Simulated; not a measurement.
# Where Cl_C puts its levels in the gap of SiC (F-43m)

Wanted: the transition levels of a substitutional impurity in SiC (F-43m), from a cell of 54 host atoms with 1 C taken out and 1 Cl put in.

Program: an electronic-structure code. Level of theory: place-levels on r2SCAN runs: charge-transition levels and formation energies with image-charge correction and potential alignment at the atomic sites; PAW set soft_1. Results are calculated unless marked as measured.

**What experiment says.**

For SiC, cubic 3C zincblende (literature value), “Insight into the structural, elastic and electronic properties of a new orthorhombic 6O-SiC polytype” (2020, pmc:7200658) quotes earlier work: band gap (indirect gap) 2.4 eV [literature value; measurement temperature and method not stated].

## Step 1: Starting point

The cell holds 54 atoms: 27 Si, 26 C and 1 Cl. Cell: a = 9.242 Å, b = 9.242 Å, c = 9.242 Å, α = 60.0°, β = 60.0°, γ = 60.0°. It derives from SiC (space group F-43m). Nearest the centre at fractional (0.417, 0.417, 0.417): Cl28 at 0.00 Å, Si29 at 1.89 Å, Si33 at 1.89 Å, Si45 at 1.89 Å, Si27 at 1.89 Å, C46 at 3.08 Å, C34 at 3.08 Å, C16 at 3.08 Å.

Screening for the image-charge correction: ε∞ = 7.06, ε0 = 10.43, computed on the host (DFPT, PBEsol, on the r2SCAN cell), and a cell off the functional's own equilibrium shifts the ionic part.

The cell's shortest repeat is 9.2 Å.

## Step 2: What was run first

Levels follow from differences of total energies between charge states, each relaxed by itself.

Each atom starts 0.05 Å or so off its site in a random direction: a symmetric start keeps its symmetry, and would miss off-centre moves and Jahn–Teller distortions. Forces are taken on a 2×2×2 shifted mesh. The cell holds 1 electron more than the neutral one, with a uniform background that keeps it neutral on the whole.

The sampling was tested on the host first: at the k-points planned (1x1x1 shifted 0.25 0.25 0.25) its energy lies 0.119 eV an atom from the dense-mesh value, so the final energies take a denser sampling.

One of the inputs; charge, spin and start change from state to state.

Contents of qm1.relax/input.yaml:

```yaml
crystal:
  lattice:
    - [0.0, 6.53488873, 6.53488873]
    - [6.53488873, 0.0, 6.53488873]
    - [6.53488873, 6.53488873, 0.0]
  atoms:
    - { symbol: Si, position: [0.0, 0.0, 0.0] }
    - { symbol: C, position: [0.08333333, 0.08333333, 0.08333333] }
[... 7 atom lines left out ...]
    - { symbol: C, position: [0.08333333, 0.41666667, 0.41666667] }
[... 1 atom line left out ...]
    - { symbol: C, position: [0.08333333, 0.41666667, 0.75] }
[... 3 atom lines left out ...]
    - { symbol: C, position: [0.08333333, 0.75, 0.41666667] }
[... 5 atom lines left out ...]
    - { symbol: C, position: [0.41666667, 0.08333333, 0.41666667] }
[... 1 atom line left out ...]
    - { symbol: C, position: [0.41666667, 0.08333333, 0.75] }
[... 1 atom line left out ...]
    - { symbol: C, position: [0.41666667, 0.41666667, 0.08333333] }
    - { symbol: Si, position: [0.33333333, 0.33333333, 0.33333333] }
    - { symbol: Cl, position: [0.41666667, 0.41666667, 0.41666667] }
    - { symbol: Si, position: [0.33333333, 0.33333333, 0.66666667] }
    - { symbol: C, position: [0.41666667, 0.41666667, 0.75] }
[... 1 atom line left out ...]
    - { symbol: C, position: [0.41666667, 0.75, 0.08333333] }
    - { symbol: Si, position: [0.33333333, 0.66666667, 0.33333333] }
    - { symbol: C, position: [0.41666667, 0.75, 0.41666667] }
    - { symbol: Si, position: [0.33333333, 0.66666667, 0.66666667] }
[... 4 atom lines left out ...]
    - { symbol: C, position: [0.75, 0.08333333, 0.41666667] }
[... 3 atom lines left out ...]
    - { symbol: C, position: [0.75, 0.41666667, 0.08333333] }
    - { symbol: Si, position: [0.66666667, 0.33333333, 0.33333333] }
    - { symbol: C, position: [0.75, 0.41666667, 0.41666667] }
    - { symbol: Si, position: [0.66666667, 0.33333333, 0.66666667] }
[... 3 atom lines left out ...]
    - { symbol: Si, position: [0.66666667, 0.66666667, 0.33333333] }
[... 2 atom lines left out ...]
    - { symbol: C, position: [0.75, 0.75, 0.75] }
  host:
    repeats: [3, 3, 3]
    atoms:
      - { symbol: Si, position: [0.0, 0.0, 0.0] }
      - { symbol: C, position: [0.25, 0.25, 0.25] }
total_charge: -1
basis:
  ecutwfc: 500
  xc_grid: 2
hamiltonian:
  xc: r2scan
  pseudopotentials: { kind: paw, paw: { folder: soft_1 } }
kpoints:
  mp_grid: { grid: [2, 2, 2], shift: [0.5, 0.5, 0.5] }
scf:
  occupations: { method: fixed }
  max_iter: 100
output:
  forces: true
  charged_corrections:
    epsilon: 7.06
    static_epsilon: 10.43
    defect_position: [0.416667, 0.416667, 0.416667]
relax:
  f_tol: 0.02
  max_steps: 80
  random_displacement: { amplitude: 0.05, seed: 7174 }
checkpoint:
  write: "../qm1.relax.run"
  compress: false
  write_wavefunctions: true
  write_every: 100000
```

Started as:

```bash
$ dft run input.yaml --threads 4 --pin off --max-ram 7536MiB --backend cpu --events-out ev --progress --plain --runs-dir out
```

The run of this state that the levels use, under r2SCAN:

Contents of qm1.point/input.yaml:

```yaml
crystal:
  checkpoint: "../qm1.relax.run"
  host: checkpoint
total_charge: -1
basis:
  ecutwfc: 500
  xc_grid: 2
hamiltonian:
  xc: r2scan
  pseudopotentials: { kind: paw, paw: { folder: soft_1 } }
kpoints:
  mp_grid: { grid: [2, 2, 2], shift: [0.5, 0.5, 0.5] }
scf:
  occupations: { method: fixed }
  max_iter: 100
output:
  forces: true
  eigenvalues: true
  charged_corrections:
    epsilon: 7.06
    static_epsilon: 10.43
    defect_position: [0.416667, 0.416667, 0.416667]
  eigenstates: { localisation: true }
  populations: true
  band_densities: [{ bands: [v1, v1] }, { bands: [c1, c1] }]
  write_density: true
  write_potential: true
  volumetric_format: npy
checkpoint:
  read: "../qm1.relax.run"
  write: "../qm1.point.run"
  compress: false
  write_wavefunctions: false
  write_every: 100000
```

Relaxations under r2SCAN at a 2×2×2 shifted mesh; times on 4 threads of Intel Xeon 6975P-C (Granite Rapids), shared host:

```csv
charge,moment (μB),occupations,outcome,steps,largest displacement against the far atoms (Å),time
−1,0,fixed,converged,10,0.68,87 s
0,1,fixed,converged,10,0.58,3.9 min
+1,0,fixed,converged,8,0.41,70 s
+2,1,fixed,converged,7,0.39,2.5 min
−1,2,fixed,converged,11,0.56,3.9 min
+1,2,fixed,converged,11,0.55,3.7 min
```

Single points under r2SCAN at a 2×2×2 shifted mesh; times on 4 threads of Intel Xeon 6975P-C (Granite Rapids), shared host:

```csv
charge,moment (μB),occupations,outcome,time
−1,0,fixed,converged,9.4 s
0,1,fixed,converged,20 s
+1,0,fixed,converged,9 s
+2,1,fixed,converged,22 s
−1,2,fixed,converged,21 s
+1,2,fixed,converged,21 s
```

Distances (Å) from Cl28 to the nearest atoms after relaxation with r2SCAN:

```csv
charge,moment (μB),1.,2.,3.,4.,5.,6.
−1,0,Si 2.20,Si 2.20,Si 2.54,Si 2.57,C 3.08,C 3.08
−1,2,Si 2.19,Si 2.44,Si 2.44,Si 2.44,C 3.10,C 3.10
0,1,Si 2.23,Si 2.23,Si 2.43,Si 2.46,C 3.09,C 3.09
+1,0,Si 2.29,Si 2.29,Si 2.29,Si 2.30,C 3.10,C 3.10
+1,2,Si 2.22,Si 2.22,Si 2.40,Si 2.43,C 3.09,C 3.09
+2,1,Si 2.27,Si 2.27,Si 2.27,Si 2.27,C 3.10,C 3.10
```

## Step 3: Placing the levels, r2SCAN

A charged cell interacts with its images and the background, and its potential has another zero than the host's. place-levels removes the first by a point-charge model, screened by the static dielectric constant since the ions have relaxed around the charge, and the second by comparing potentials at atoms far from the defect.

The host is a run of the defect-free crystal in the same cutoffs, grids and k-points, so that basis and sampling errors cancel in part in the differences. The host is run in a cell of 2 atoms on a matching mesh. Its band edges are searched through the zone by a band path, so the gap is smaller than, or equal to, that on the mesh. Chemical potentials are energies per atom of C (diamond) and Cl (Cl2 molecule), run with the same functional and cutoff. Carbon is taken as diamond, which semilocal functionals can put about 0.1 eV an atom over graphite.

Contents of levels.point.yaml:

```yaml
host:
  run: host.point.run
states: [qm1.point.run, q0_M1.point.run, qp1.point.run, qp2_M1.point.run, qm1_M2.point.run, qp1_M2.point.run]
geometry_from:
  qm1.point.run: qm1.relax.run
  q0_M1.point.run: q0_M1.relax.run
  qp1.point.run: qp1.relax.run
  qp2_M1.point.run: qp2_M1.relax.run
  qm1_M2.point.run: qm1_M2.relax.run
  qp1_M2.point.run: qp1_M2.relax.run
  host.point.run: host.relax.run
chemical_potentials:
  C:
    energy: -251.553391
    dataset: "<sha256 of the dataset>"
  Cl:
    energy: -1083.515636
    dataset: "<sha256 of the dataset>"
epsilon: 7.06
static_epsilon: 10.43
vertical:
  - { from: qm1.point.run, to: qm1.point_neutral.run }
  - { from: qp1.point.run, to: qp1.point_neutral.run }
  - { from: qp2_M1.point.run, to: qp2_M1.point_neutral.run }
  - { from: qm1_M2.point.run, to: qm1_M2.point_neutral.run }
  - { from: qp1_M2.point.run, to: qp1_M2.point_neutral.run }
```

Started as:

```bash
$ dft place-levels levels.point.yaml -- --threads 4 --pin off --max-ram 7536MiB
```

Numbers of over 12 decimals in the logs are rounded to 6 here.

Output:

```text
[... repeated set-up lines and file paths are left out, and long positions are rounded to six places ...]
(+2/+1) 1.244 eV above the valence edge, 0.466 eV under the conduction edge
(+1/0) 2.012 eV above the valence edge (+2.153 eV without the band-filling correction), in the conduction band; not on the lower envelope
(0/-1) 1.971 eV above the valence edge (+2.524 eV without the band-filling correction), in the conduction band; not on the lower envelope
(+1/-1) 1.992 eV above the valence edge (+2.339 eV without the band-filling correction), in the conduction band: charges between them are lowest nowhere
formation energy of charge +2: +2.571 eV with the Fermi level at the valence edge
formation energy of charge +1: +3.816 eV with the Fermi level at the valence edge
formation energy of charge 0: +5.828 eV with the Fermi level at the valence edge
formation energy of charge -1: +7.799 eV with the Fermi level at the valence edge
vertical -1 to 0: no energy, since no alignment is typed
  the change from vertical[0].from (qm1.point.run) to vertical[0].to (qm1.point_neutral.run): by its potential at epsilon 7.06 it stands at 0.274 0.126 0.273, with an rms radius of about 3.1 Å (1.5 2.2 1.5 Å across the planes of the cell's vectors); [...]
vertical +1 to 0: no energy, since no alignment is typed
  the change from vertical[1].from (qp1.point.run) to vertical[1].to (qp1.point_neutral.run): by its potential at epsilon 7.06 it stands at 0.299 0.269 0.290, with an rms radius of about 3.0 Å (1.7 1.9 1.7 Å across the planes of the cell's vectors); [...]
vertical +2 to 0: no energy, since no alignment is typed
[...]
of states[0] (qm1.point.run): it parts from the run at its places by a charge that spreads by about 2.2 Å along one vector (1.3 Å or more is wide), by its potential at epsilon 7.06, taken for that of held ions (one typed too small widens it), where the cell [...]
  of states[5] (qp1_M2.point.run): it parts from the run at its places by a charge that spreads by about 2.4 Å along one vector (1.3 Å or more is wide), by its potential at epsilon 7.06, taken for that of held ions (one typed too small widens it), where the [...]
  of states[4] (qm1_M2.point.run): it parts from the run at its places by a charge that spreads by about 2.4 Å along one vector (1.3 Å or more is wide), by its potential at epsilon 7.06, taken for that of held ions (one typed too small widens it), where the [...]
  of vertical[0].from (qm1.point.run): it parts from the run at its places by a charge that spreads by about 2.2 Å along one vector (1.3 Å or more is wide), by its potential at epsilon 7.06, taken for that of held ions (one typed too small widens it), where [...]
  of vertical[0].to (qm1.point_neutral.run): stability_check_not_made
  of vertical[1].from (qp1.point.run): it parts from the run at its places by a charge that spreads by about 1.9 Å along one vector (1.3 Å or more is wide), by its potential at epsilon 7.06, taken for that of held ions (one typed too small widens it), where [...]
  of vertical[1].to (qp1.point_neutral.run): band_overlap_at_count; stability_check_not_made
  of vertical[2].from (qp2_M1.point.run): stability_check_not_made; [...]
  of vertical[2].to (qp2_M1.point_neutral.run): band_overlap_at_count; stability_check_not_made
  of vertical[3].from (qm1_M2.point.run): stability_check_not_made; [...]
  of vertical[3].to (qm1_M2.point_neutral.run): stability_check_not_made
  of vertical[4].from (qp1_M2.point.run): its moments are held at its close (magnetization.spin_locking), by a field of 0.106 eV a Bohr magneton, and its energy and levels are of the state that this holds: a run that lets them go can end lower; [...]
  of vertical[4].to (qp1_M2.point_neutral.run): stability_check_not_made
```

Run time: 0.49 s. Hardware: 4 threads of Intel Xeon 6975P-C (Granite Rapids), shared host.

Levels between the charges placed, in eV above the valence top:

```csv
,gap (eV),(+2/+1),(+1/0),(0/−1)
r2SCAN,1.71,1.24,2.01,1.97
```

Corrections by state:

```csv
charge,moment (μB),image terms and alignment (eV),band filling (eV),ε used,"over the lowest of its charge, as the program ranks them, band filling apart (eV)"
+2,1.0,1.300,-,10.43,0.000
+1,0.0,0.460,-,10.43,0.000
0,1.0,0.000,-0.141,-,0.000
−1,0.0,-0.098,-0.694,10.43,0.000
+1,2.0,0.458,-,10.43,0.480
−1,2.0,-0.086,-,10.43,0.153
```

The charged structures listed were also run neutral, and place-levels reads from each pair, by the potential or the spins, how wide the charge is by which they differ; that can be the carrier of either run.

```csv
charge,rms radius (Å),spread where it is widest against the cell (Å),wide from (Å),reading
+2,3.4,2.02,1.31,wide
+1,3.0,1.88,1.31,wide
−1,3.1,2.25,1.31,wide
```

The neutral runs of these pairs need not share the spin of the lowest neutral state, and very wide values only mean spread over the cell.

From the program's caveats on the states, each cut to its opening words:

- charge +2 (1 μB): it parts from the run at its places by a charge that spreads by about 2 Å along one vector (1.3 Å or more is wide), by its potential at epsilon 7.06, taken for [...]
- charge +2 (1 μB): its alignment with the host at atomic sites is doubtful: the mean over the far sites moves by -0.2389 eV from their farther parts to their nearer, more than [...]
- charge +2 (1 μB), 0 (1 μB), +1 (2 μB), −1 (2 μB): flagged: stability check not made
- charge +1: it parts from the run at its places by a charge that spreads by about 1.9 Å along one vector (1.3 Å or more is wide), by its potential at epsilon 7.06, taken [...]
- charge +1: its alignment with the host at atomic sites is doubtful: the mean over the far sites moves by -0.2064 eV from their farther parts to their nearer, more than [...]
- charge 0 (1 μB): a band-filling correction moves a carrier to the host's band edge, which changes its energy by -0.141 eV
- charge 0 (1 μB): its alignment with the host at atomic sites is doubtful: the mean over the far sites moves by -0.1016 eV from their farther parts to their nearer, more than [...]
- charge −1: it parts from the run at its places by a charge that spreads by about 2.2 Å along one vector (1.3 Å or more is wide), by its potential at epsilon 7.06, taken [...]
- charge −1: a band-filling correction moves a carrier to the host's band edge, which changes its energy by -0.694 eV
- charge +1 (2 μB), −1 (2 μB): it parts from the run at its places by a charge that spreads by about 2.4 Å along one vector (1.3 Å or more is wide), by its potential at epsilon 7.06, taken [...]
- charge +1 (2 μB): its alignment with the host at atomic sites is doubtful: the mean over the far sites moves by -0.1265 eV from their farther parts to their nearer, more than [...]
- charge +1 (2 μB): its moments are held at its close (magnetization.spin_locking), by a field of 0.106 eV a Bohr magneton, and its energy and levels are of the state that this [...]

The host's formation energy from the elements is -0.356 eV per atom; it sets how far the chemical potentials can move.

Limit set by the element alone; other compounds of these elements are not counted. Chemical potentials from the elements' reference states: C 0.00 eV, Si -0.71 eV, Cl 0.00 eV. Formation energies (C-rich), with the Fermi level at the valence top and at the conduction bottom (gap 1.71 eV):

```csv
charge,at valence top (eV),at conduction bottom (eV),correction included (eV)
+2,2.57,5.99,1.30
+1,3.82,5.53,0.46
0,5.83,5.83,-0.14
−1,7.80,6.09,-0.79
```

(Fermi level (eV), lowest formation energy (eV)): (0.00, 2.57), (0.16, 2.88), (0.31, 3.19), (0.47, 3.50), (0.62, 3.81), (0.78, 4.12), (0.93, 4.44), (1.09, 4.75), (1.24, 5.06), (1.40, 5.22), (1.55, 5.37), (1.71, 5.53)

Limit set by the element alone; other compounds of these elements are not counted. Chemical potentials from the elements' reference states: Si 0.00 eV, C -0.71 eV, Cl 0.00 eV. Formation energies (Si-rich), with the Fermi level at the valence top and at the conduction bottom (gap 1.71 eV):

```csv
charge,at valence top (eV),at conduction bottom (eV),correction included (eV)
+2,1.86,5.28,1.30
+1,3.10,4.81,0.46
0,5.12,5.12,-0.14
−1,7.09,5.38,-0.79
```

```
Fermi level (eV)  lowest formation energy (eV)
            0.00                          1.86
            0.16                          2.17
            0.31                          2.48
            0.47                          2.79
            0.62                          3.10
            0.78                          3.41
            0.93                          3.73
            1.09                          4.04
            1.24                          4.35
            1.40                          4.50
            1.55                          4.66
            1.71                          4.81
```

## Step 4: What came out

```yaml
gap_of_the_host: 1.71 eV (r2SCAN)
level_plus_2_plus_1: 1.24 eV above the valence top
level_plus_1_over_0: 2.01 eV above the valence top, past the conduction bottom, not a change between lowest states (2.15 eV above the valence top without the band-filling term)
level_0_minus_1: 1.97 eV above the valence top, past the conduction bottom, not a change between lowest states (2.52 eV above the valence top without the band-filling term)
lowest_of_the_charges_placed_just_above_the_valence_top_0p02_ev: +2
lowest_of_the_charges_placed_just_below_the_conduction_bottom_0p02_ev: +1
lowest_formation_energy_at_mid_gap_of_the_charges_run_c_rich: 4.28 eV
lowest_formation_energy_at_mid_gap_of_the_charges_run_si_rich: 3.57 eV
```

**Reading.** Of the charges placed (−1, 0, +1 and +2), the lowest changes at 1.24 eV (+2/+1) above the valence top, in a gap of 1.71 eV. (+2/+1) lies nearer to a band edge than the share of the finite-size correction in it (0.84 eV), and that correction holds for a localised charge alone. Charges above +2 were not placed, so these runs say nothing of levels that involve them. States placed: +2 at 1 μB; +1 at 0 μB and 2 μB; 0 at 1 μB; −1 at 0 μB and 2 μB. Other spin states or structures, where not listed, weren't placed. The program finds carriers beyond a band edge of the host and adds a band-filling term at charge −1 (-0.69 eV) and 0 (-0.14 eV); steps to such a charge show no bound level, and a defect level inside a band would be read the same way. Cl is taken at its element; compounds, which aren't counted here, bound the chemical potentials and would shift these formation energies. The program doubts the alignment of potentials for at least one state, a sign that the cell is small. Keep in mind: r2SCAN makes the gap too small and tends to spread out bound carriers; where a gas molecule sets a chemical potential or the host's formation energy, its binding is uncorrected.

Comparison with the measured values:

| quantity | measured | r2SCAN |
| --- | --- | --- |
| band gap (least gap of the host) (eV) | 2.4 | 1.71 (-0.69 eV) |

Measured values from pmc:7200658 (2020).

How well it matches: The band gap is off by -0.69 eV: a clear miss. Local and semilocal functionals usually give gaps below the measured ones. Zero-point and thermal motion shift the measured gap.

[Logs are printed without paths, hosts, clocks, repeated set-up lines and the standing remarks that a program may print on its own settings, such as how far it seeks lower states.]

[Hosts, paths, dates, database ids (printed as entryN), source tags and the programs' standing remarks are cut or masked in the printed files.]

[Where a table of states has a column of steps, it counts the stored structures, which are thinned; the runs took as many ionic steps or more.]

[A defect's name tells the site on which it was built; relaxed atoms can leave that site.]

[For some hosts the program warned that the k-mesh of the response run may be too coarse for force constants and the static dielectric constant; such warnings are not shown here.]
